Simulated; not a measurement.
## MnO2 monolayer: which magnetic order is lowest

A self-consistent run ends on one state, which hangs on the start. Several orders of MnO2 monolayer are therefore started and their energies compared.

Main program and level: unnamed code; PBEsol with U = 3.2 eV on Mn d; plane-wave spin-polarised DFT, collinear, PAW, relaxation of atoms; PAW set soft_1.

Most raw output is cut from this account.

## 1. The structure

The cell holds 3 atoms: 1 Mn and 2 O. Cell: a = 2.857 Å, b = 2.857 Å, c = 16.897 Å, α = 90.0°, β = 90.0°, γ = 120.0°. It derives from MnO2. one layer cut from the bulk crystal, unrelaxed, 15 A of vacuum. Vacuum lies along c.

## 2. A first, coarse relaxation

The free atoms are relaxed at fixed cell.

Input file input.yaml:

```yaml
crystal:
  lattice:
    - [2.85687, 0.0, 0.0]
    - [-1.428435, 2.474122, 0.0]
    - [0.0, 0.0, 16.896891]
  atoms:
    - { symbol: Mn, position: [0.0, 0.0, 0.5], spin: 4.5 }
    - { symbol: O, position: [0.666667, 0.333333, 0.556131] }
    - { symbol: O, position: [0.333333, 0.666667, 0.443869] }
magnetization:
  spin_polarized: true
kpoints:
  mp_grid: { grid: [6, 6, 1] }
hamiltonian:
  xc: pbesol
  hubbard:
    sites: [{ species: Mn, l: d, u_eff: 3.2 }]
    projectors: ortho-atomic
  pseudopotentials: { kind: paw, paw: { folder: soft_1 }, xc_functional: pbe }
scf:
  occupations: { method: fermi_dirac, width: 0.1 }
  lower_state_search: "off"
relax:
  adjacent_minimum: "off"
  f_tol: 0.05
  max_steps: 40
```

Launch:

```
dft run input.yaml --threads 4 --pin off --max-ram 8192MiB --backend cpu --events-out ev --progress --plain --runs-dir out
```

Elapsed: 1.9 s, on 4 threads of Arm Neoverse V1, shared host; peak memory 0.36 GiB.

No atom moved by 0.005 Å in the relaxation.

## 3. Relaxing the structure

input.yaml, the sections that differ from step 2:

```yaml
crystal:
  lattice:
    - [2.85687, 0.0, 0.0]
    - [-1.428435, 2.474122, 0.0]
    - [0.0, 0.0, 16.896891]
  atoms:
    - { symbol: Mn, position: [0.0, 0.0, 0.5], spin: 4.5 }
    - { symbol: O, position: [0.66666667, 0.33333333, 0.5563024] }
    - { symbol: O, position: [0.33333333, 0.66666667, 0.4436976] }
kpoints:
  mp_grid: { grid: [10, 10, 1] }
relax:
  adjacent_minimum: "off"
  f_tol: 0.01
  max_steps: 60
# magnetization, hamiltonian, scf: as in step 2
```

Elapsed: 3.5 s, on 4 threads; peak memory 0.4 GiB; 12 s of CPU time.

Hardly anything moved in the relaxation; the energy changed by under 0.2 meV an atom.

## 4. Order 1, typed as ferro +

A self-consistent run from these starting moments shows which magnetic state they lead to.

All moments start parallel, the simplest order.

input.yaml, the sections that differ from step 3:

```yaml
crystal:
  lattice:
    - [2.85687, 0.0, 0.0]
    - [-1.428435, 2.474122, 0.0]
    - [0.0, 0.0, 16.896891]
  atoms:
    - { symbol: Mn, position: [0.0, 0.0, 0.5], spin: 4.5 }
    - { symbol: O, position: [0.66666667, 0.33333333, 0.55643191] }
    - { symbol: O, position: [0.33333333, 0.66666667, 0.44356809] }
scf:
  occupations: { method: fermi_dirac, width: 0.1 }
checkpoint:
  write: ground.run
  compress: false
  write_wavefunctions: false
  write_every: 100000
# magnetization, kpoints, hamiltonian: as in step 3
# relax: removed
```

Run time: 2 s. Hardware: 4 threads; peak memory 0.37 GiB.

Site moment by atom:

```csv
atom,site moment (μB)
Mn1,2.71
O2,-0.07
O3,-0.07
```

The run ends ferromagnetic, with moments up to 2.71 μB.

## 5. Order 2, typed as antiferro q=(0,1/2,0) +−

Wavevectors q are in fractions of the reciprocal vectors of the first cell as typed.

Now an order with opposed moments, at the same cutoff and smearing.

The shells start from the occupation matrices of the lowest run so far, in the hope that the orders share one orbital state.

The cell is doubled to 6 atoms to hold this order.

Input file input.yaml:

```yaml
crystal:
  lattice:
    - [2.85687, 0.0, 0.0]
    - [-2.85687, 4.948244, 0.0]
    - [0.0, 0.0, 16.896891]
  atoms:
    - { symbol: Mn, position: [0.0, 0.0, 0.5], spin: 4.5 }
    - { symbol: Mn, position: [0.0, 0.5, 0.5], spin: -4.5 }
    - { symbol: O, position: [0.66666667, 0.166666665, 0.55643191] }
    - { symbol: O, position: [0.66666667, 0.666666665, 0.55643191] }
    - { symbol: O, position: [0.33333333, 0.333333335, 0.44356809] }
    - { symbol: O, position: [0.33333333, 0.833333335, 0.44356809] }
magnetization:
  spin_polarized: true
kpoints:
  mp_grid: { grid: [10, 5, 1] }
hamiltonian:
  xc: pbesol
  hubbard:
    occupation_matrices:
      a0_more:
        matrix:
          - [0.9911, 0.0, 0.0, 0.0, 0.0]
          - [0.0, 0.7336, 0.0, 0.0, 0.2172]
          - [0.0, 0.0, 0.7336, 0.2172, 0.0]
          - [0.0, 0.0, 0.2172, 0.8105, 0.0]
          - [0.0, 0.2172, 0.0, 0.0, 0.8105]
      a0_less:
        matrix:
          - [0.1089, 0.0, 0.0, 0.0, 0.0]
          - [0.0, 0.2318, 0.0, 0.0, -0.1058]
          - [0.0, 0.0, 0.2318, -0.1058, 0.0]
          - [0.0, 0.0, -0.1058, 0.2138, 0.0]
          - [0.0, -0.1058, 0.0, 0.0, 0.2138]
    sites:
      - { site: 0, l: d, u_eff: 3.2, starting_ns: [{ spin: up, occupation_matrix: a0_more }, { spin: down, occupation_matrix: a0_less }] }
      - { site: 1, l: d, u_eff: 3.2, starting_ns: [{ spin: up, occupation_matrix: a0_less }, { spin: down, occupation_matrix: a0_more }] }
    projectors: ortho-atomic
  pseudopotentials: { kind: paw, paw: { folder: soft_1 }, xc_functional: pbe }
scf:
  occupations: { method: fermi_dirac, width: 0.1 }
  lower_state_search: "off"
checkpoint:
  write: ground.run
  compress: false
  write_wavefunctions: false
  write_every: 100000
```

It took 4.7 s on 4 threads; peak memory 0.75 GiB; 18 s of CPU time.

Site moment by atom:

```csv
atom,site moment (μB)
Mn1,2.62
Mn2,-2.62
O3,-0.02
O4,0.02
O5,0.02
O6,-0.02
```

The run ends antiferromagnetic, with moments up to 2.62 μB, 16.0 meV an atom above the first run in free energy.

## 6. The states side by side

Lowest of the starts tried; no proof of the ground state. Ranking, by row:

```csv
typed order,final state,order kept,energy over the lowest (meV an atom),energy (meV a magnetic atom),largest moment (μB),net moment (μB a cell),atoms
ferro +,ferromagnetic,yes,0,0,2.707,3,3
"antiferro q=(0,1/2,0) +-",antiferromagnetic,yes,15.99,47.98,2.619,0,6
```

## 7. Summary of results

```json
{
 "lowest state found": "ferromagnetic (typed ferro +)",
 "largest site moment in that state": "2.71 μB",
 "net moment a cell in that state": "3 μB",
 "next state": "antiferromagnetic, 48.0 meV a magnetic atom higher"
}
```

**Reading.** Of the runs that finished, the ferromagnetic state from the start «ferro +» lies lowest, with moments up to 2.71 μB, 48 meV a magnetic atom below the next, an antiferromagnetic state. The moments on Mn change by no more than 4 % between the orders, so they keep their size.

**Limits.** Only 2 distinct collinear end states were compared; further patterns, canted and longer-period orders are not in the ranking.

[Logs and program files are shortened in this print: banners, set-up blocks, solver, clock and traceback lines can be left out without a mark of their own.]

[Logs are printed without paths, hosts, clocks, repeated set-up lines and the standing remarks that a program may print on its own settings, such as how far it seeks lower states.]

[Hosts, paths, dates, database ids (printed as entryN), source tags and the programs' standing remarks are cut or masked in the printed files.]

[Where a cell is said to come from a database of computed structures, the database is the Materials Project.]
